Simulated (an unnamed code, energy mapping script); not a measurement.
# MnGe: exchange couplings from total energies

Aim: the exchange couplings of MnGe from the energies of a few collinear orders, and the ordering temperature that they give.

Main program and level: unnamed code; LDA; plane waves, collinear spin, no spin–orbit coupling.

This is a report of a sequence of runs, with most program output left out.

In doubt: warnings of the run leave room for a lower electronic state (steps 3, 7, 8), so energies may not be the lowest and differences between runs may mislead.

### 1. Starting point

The structure is cubic, space group P2_13 (No. 198). Conventional cell: a = 4.725 Å, b = 4.725 Å, c = 4.725 Å, α = 90.00°, β = 90.00°, γ = 90.00°. Nearest to Mn lie 7 Ge at 2.41 to 2.65 Å. Nearest to Ge lie 7 Mn at 2.41 to 2.65 Å. Farther neighbours are not listed.

Coordinates:

```cif
data_structure
_symmetry_space_group_name_H-M 'P 1'
_symmetry_Int_Tables_number 1
_cell_length_a 4.7250
_cell_length_b 4.7250
_cell_length_c 4.7250
_cell_angle_alpha 90.000
_cell_angle_beta 90.000
_cell_angle_gamma 90.000
_cell_volume 105.49
loop_
_atom_site_label
_atom_site_type_symbol
_atom_site_fract_x
_atom_site_fract_y
_atom_site_fract_z
_atom_site_occupancy
Mn1 Mn 0.63711 0.13711 0.36289 1
Mn2 Mn 0.13711 0.36289 0.63711 1
Mn3 Mn 0.36289 0.63711 0.13711 1
Mn4 Mn 0.86289 0.86289 0.86289 1
Ge5 Ge 0.34236 0.84236 0.65764 1
Ge6 Ge 0.84236 0.65764 0.34236 1
Ge7 Ge 0.65764 0.34236 0.84236 1
Ge8 Ge 0.15764 0.15764 0.15764 1
```

The cell comes from a database of computed structures, and need not be the one that the compound takes in experiment.

A plain semilocal functional is the cheapest rung. It tends to spread open shells too far.

### 2. Parallel start in cell A (8 atoms)

Each cell gets its own parallel run on the same mesh, so that most of the mesh error cancels in the differences.

Contents of input.yaml:

```yaml
crystal:
  lattice:
    - [4.72500306, 0.0, 0.0]
    - [0.0, 4.72500306, 0.0]
    - [0.0, 0.0, 4.72500306]
  atoms:
    - { symbol: Mn, position: [0.63711182, 0.13711182, 0.36288818], spin: 3.5 }
    - { symbol: Mn, position: [0.13711182, 0.36288818, 0.63711182], spin: 3.5 }
    - { symbol: Mn, position: [0.36288818, 0.63711182, 0.13711182], spin: 3.5 }
    - { symbol: Mn, position: [0.86288818, 0.86288818, 0.86288818], spin: 3.5 }
    - { symbol: Ge, position: [0.34236337, 0.84236337, 0.65763663] }
    - { symbol: Ge, position: [0.84236337, 0.65763663, 0.34236337] }
    - { symbol: Ge, position: [0.65763663, 0.34236337, 0.84236337] }
    - { symbol: Ge, position: [0.15763663, 0.15763663, 0.15763663] }
magnetization:
  spin_polarized: true
kpoints:
  mp_grid: { grid: [7, 7, 7] }
hamiltonian:
  xc: lda
scf:
  occupations: { method: fermi_dirac, width: 0.1 }
output:
  eigenvalues: true
```

The run is started by

```
> dft run input.yaml --threads 8 --pin off --max-ram 14336MiB --backend cpu --events-out ev --progress --plain --runs-dir out
```

Wall time 13 s (8 threads of Intel Xeon at 2.70GHz, shared host); peak memory 0.84 GiB.

Spin moment in the sphere by atom:

```tsv
atom	spin moment in the sphere (μB)
Mn1	1.70
Mn2	1.70
Mn3	1.70
Mn4	1.70
Ge5	-0.07
Ge6	-0.07
Ge7	-0.07
Ge8	-0.07
```

The run ends ferromagnetic.

### 3. Run 2 (compensated ++−−; cell A, 8 atoms)

Reversing part of the moments probes the couplings between the two sets.

input.yaml, the sections that differ from step 2:

```yaml
crystal:
  lattice:
    - [4.72500306, 0.0, 0.0]
    - [0.0, 4.72500306, 0.0]
    - [0.0, 0.0, 4.72500306]
  atoms:
    - { symbol: Mn, position: [0.63711182, 0.13711182, 0.36288818], spin: 3.5 }
    - { symbol: Mn, position: [0.13711182, 0.36288818, 0.63711182], spin: 3.5 }
    - { symbol: Mn, position: [0.36288818, 0.63711182, 0.13711182], spin: -3.5 }
    - { symbol: Mn, position: [0.86288818, 0.86288818, 0.86288818], spin: -3.5 }
    - { symbol: Ge, position: [0.34236337, 0.84236337, 0.65763663] }
    - { symbol: Ge, position: [0.84236337, 0.65763663, 0.34236337] }
    - { symbol: Ge, position: [0.65763663, 0.34236337, 0.84236337] }
    - { symbol: Ge, position: [0.15763663, 0.15763663, 0.15763663] }
# magnetization, kpoints, hamiltonian, scf, output: as in step 2
```

Run time: 4.5 min. Hardware: 8 threads; peak memory 2 GiB.

Spin moment in the sphere by atom:

```tsv
atom	spin moment in the sphere (μB)
Mn1	-1.70
Mn2	-1.70
Mn3	-1.70
Mn4	-1.70
Ge5	0.07
Ge6	0.07
Ge7	0.07
Ge8	0.07
```

The run ends ferromagnetic, not as typed: a moment turned or collapsed in the SCF or in the program's search for a lower state.

### 4. Run 3 (uncompensated +++−; cell A, 8 atoms)

Edit input.yaml of step 3 so:

```diff
@@ -8,3 +8,3 @@
     - { symbol: Mn, position: [0.13711182, 0.36288818, 0.63711182], spin: 3.5 }
-    - { symbol: Mn, position: [0.36288818, 0.63711182, 0.13711182], spin: -3.5 }
+    - { symbol: Mn, position: [0.36288818, 0.63711182, 0.13711182], spin: 3.5 }
     - { symbol: Mn, position: [0.86288818, 0.86288818, 0.86288818], spin: -3.5 }
```

It took 36 s on 8 threads; peak memory 1.2 GiB.

The run ends ferromagnetic, not as typed: a moment turned or collapsed in the SCF or in the program's search for a lower state.

### 5. Parallel start in cell B (16 atoms)

A new cell needs its own zero of energy.

Contents of input.yaml:

```yaml
crystal:
  lattice:
    - [4.72500306, 0.0, 0.0]
    - [0.0, 4.72500306, 0.0]
    - [0.0, 0.0, 9.45000612]
  atoms:
    - { symbol: Mn, position: [0.63711182, 0.13711182, 0.18144409], spin: 3.5 }
    - { symbol: Mn, position: [0.63711182, 0.13711182, 0.68144409], spin: 3.5 }
    - { symbol: Mn, position: [0.13711182, 0.36288818, 0.31855591], spin: 3.5 }
    - { symbol: Mn, position: [0.13711182, 0.36288818, 0.81855591], spin: 3.5 }
    - { symbol: Mn, position: [0.36288818, 0.63711182, 0.06855591], spin: 3.5 }
    - { symbol: Mn, position: [0.36288818, 0.63711182, 0.56855591], spin: 3.5 }
    - { symbol: Mn, position: [0.86288818, 0.86288818, 0.43144409], spin: 3.5 }
    - { symbol: Mn, position: [0.86288818, 0.86288818, 0.93144409], spin: 3.5 }
    - { symbol: Ge, position: [0.34236337, 0.84236337, 0.328818315] }
    - { symbol: Ge, position: [0.34236337, 0.84236337, 0.828818315] }
    - { symbol: Ge, position: [0.84236337, 0.65763663, 0.171181685] }
    - { symbol: Ge, position: [0.84236337, 0.65763663, 0.671181685] }
    - { symbol: Ge, position: [0.65763663, 0.34236337, 0.421181685] }
    - { symbol: Ge, position: [0.65763663, 0.34236337, 0.921181685] }
    - { symbol: Ge, position: [0.15763663, 0.15763663, 0.078818315] }
    - { symbol: Ge, position: [0.15763663, 0.15763663, 0.578818315] }
magnetization:
  spin_polarized: true
kpoints:
  mp_grid: { grid: [7, 7, 4] }
hamiltonian:
  xc: lda
scf:
  occupations: { method: fermi_dirac, width: 0.1 }
output:
  eigenvalues: true
```

The job ended after 89 s (8 threads; peak memory 3.1 GiB; 11 min of CPU time).

The run ends ferromagnetic. For each magnetic atom its energy differs from the parallel run of the first cell by -0.04 meV, an error that one common reference would have brought in.

### 6. Run 5 (compensated +−−++−+−; cell B, 16 atoms)

Edit input.yaml of step 5 so:

```diff
@@ -7,9 +7,9 @@
     - { symbol: Mn, position: [0.63711182, 0.13711182, 0.18144409], spin: 3.5 }
-    - { symbol: Mn, position: [0.63711182, 0.13711182, 0.68144409], spin: 3.5 }
-    - { symbol: Mn, position: [0.13711182, 0.36288818, 0.31855591], spin: 3.5 }
+    - { symbol: Mn, position: [0.63711182, 0.13711182, 0.68144409], spin: -3.5 }
+    - { symbol: Mn, position: [0.13711182, 0.36288818, 0.31855591], spin: -3.5 }
     - { symbol: Mn, position: [0.13711182, 0.36288818, 0.81855591], spin: 3.5 }
     - { symbol: Mn, position: [0.36288818, 0.63711182, 0.06855591], spin: 3.5 }
-    - { symbol: Mn, position: [0.36288818, 0.63711182, 0.56855591], spin: 3.5 }
+    - { symbol: Mn, position: [0.36288818, 0.63711182, 0.56855591], spin: -3.5 }
     - { symbol: Mn, position: [0.86288818, 0.86288818, 0.43144409], spin: 3.5 }
-    - { symbol: Mn, position: [0.86288818, 0.86288818, 0.93144409], spin: 3.5 }
+    - { symbol: Mn, position: [0.86288818, 0.86288818, 0.93144409], spin: -3.5 }
     - { symbol: Ge, position: [0.34236337, 0.84236337, 0.328818315] }
```

It took 19 min on 8 threads; peak memory 11 GiB.

The run was stopped unfinished when the time set aside for it ran out, so what it printed is not taken as a result.

### 7. Order 6: compensated +++−−−+−, cell B of 16 atoms

Edit input.yaml of step 6 so:

```diff
@@ -7,6 +7,6 @@
     - { symbol: Mn, position: [0.63711182, 0.13711182, 0.18144409], spin: 3.5 }
-    - { symbol: Mn, position: [0.63711182, 0.13711182, 0.68144409], spin: -3.5 }
-    - { symbol: Mn, position: [0.13711182, 0.36288818, 0.31855591], spin: -3.5 }
-    - { symbol: Mn, position: [0.13711182, 0.36288818, 0.81855591], spin: 3.5 }
-    - { symbol: Mn, position: [0.36288818, 0.63711182, 0.06855591], spin: 3.5 }
+    - { symbol: Mn, position: [0.63711182, 0.13711182, 0.68144409], spin: 3.5 }
+    - { symbol: Mn, position: [0.13711182, 0.36288818, 0.31855591], spin: 3.5 }
+    - { symbol: Mn, position: [0.13711182, 0.36288818, 0.81855591], spin: -3.5 }
+    - { symbol: Mn, position: [0.36288818, 0.63711182, 0.06855591], spin: -3.5 }
     - { symbol: Mn, position: [0.36288818, 0.63711182, 0.56855591], spin: -3.5 }
```

The job ended after 16 min (8 threads; peak memory 7.1 GiB).

The run ends ferromagnetic, not as typed: a moment turned or collapsed in the SCF or in the program's search for a lower state.

### 8. Run 7 (compensated +−+−−+−+; cell B, 16 atoms)

Edit input.yaml of step 7 so:

```diff
@@ -7,3 +7,3 @@
     - { symbol: Mn, position: [0.63711182, 0.13711182, 0.18144409], spin: 3.5 }
-    - { symbol: Mn, position: [0.63711182, 0.13711182, 0.68144409], spin: 3.5 }
+    - { symbol: Mn, position: [0.63711182, 0.13711182, 0.68144409], spin: -3.5 }
     - { symbol: Mn, position: [0.13711182, 0.36288818, 0.31855591], spin: 3.5 }
@@ -11,5 +11,5 @@
     - { symbol: Mn, position: [0.36288818, 0.63711182, 0.06855591], spin: -3.5 }
-    - { symbol: Mn, position: [0.36288818, 0.63711182, 0.56855591], spin: -3.5 }
-    - { symbol: Mn, position: [0.86288818, 0.86288818, 0.43144409], spin: 3.5 }
-    - { symbol: Mn, position: [0.86288818, 0.86288818, 0.93144409], spin: -3.5 }
+    - { symbol: Mn, position: [0.36288818, 0.63711182, 0.56855591], spin: 3.5 }
+    - { symbol: Mn, position: [0.86288818, 0.86288818, 0.43144409], spin: -3.5 }
+    - { symbol: Mn, position: [0.86288818, 0.86288818, 0.93144409], spin: 3.5 }
     - { symbol: Ge, position: [0.34236337, 0.84236337, 0.328818315] }
```

Elapsed: 16 min, on 8 threads; peak memory 11 GiB.

The run ends ferromagnetic, not as typed: a moment turned or collapsed in the SCF or in the program's search for a lower state.

### 9. The fit

Each energy difference is a sum of couplings weighted by the pairs that the order reverses. A few near shells are fitted to the differences by least squares. Energies are those extrapolated to zero occupation width, not the free energies F.

The orders that converged (zero: parallel moments in the same cell):

```tsv
order	atoms	energy (meV a magnetic atom)	moments (μB)	moments kept as typed
parallel in cell A	8	0.00	1.70	yes
compensated ++−− in cell A (typed; ended ferromagnetic)	8	0.00	1.70	no
uncompensated +++− in cell A (typed; ended ferromagnetic)	8	0.00	1.70	no
parallel in cell B	16	0.00	1.70	yes
compensated +++−−−+− in cell B (typed; ended ferromagnetic)	16	0.00	1.70	no
compensated +−+−−+−+ in cell B (typed; ended ferromagnetic)	16	0.00	1.70	no
```

No pair of orders in one cell converged with its signs kept, so no coupling can be fitted.

### 10. Results

```json
{
 "couplings": "not obtained"
}
```

In words: No pair of a parallel and an opposed order came out as typed: 1 of 7 runs did not finish, and those that did end ferromagnetic. That shows what these starts end on, not which order is the ground state.

[Logs and program files are shortened in this print: banners, set-up blocks, solver, clock and traceback lines can be left out without a mark of their own.]

[Logs are printed without paths, hosts, clocks, repeated set-up lines and the standing remarks that a program may print on its own settings, such as how far it seeks lower states.]

[Hosts, paths, dates, database ids (printed as entryN), source tags and the programs' standing remarks are cut or masked in the printed files.]

[Where a cell is said to come from a database of computed structures, the database is the Materials Project.]
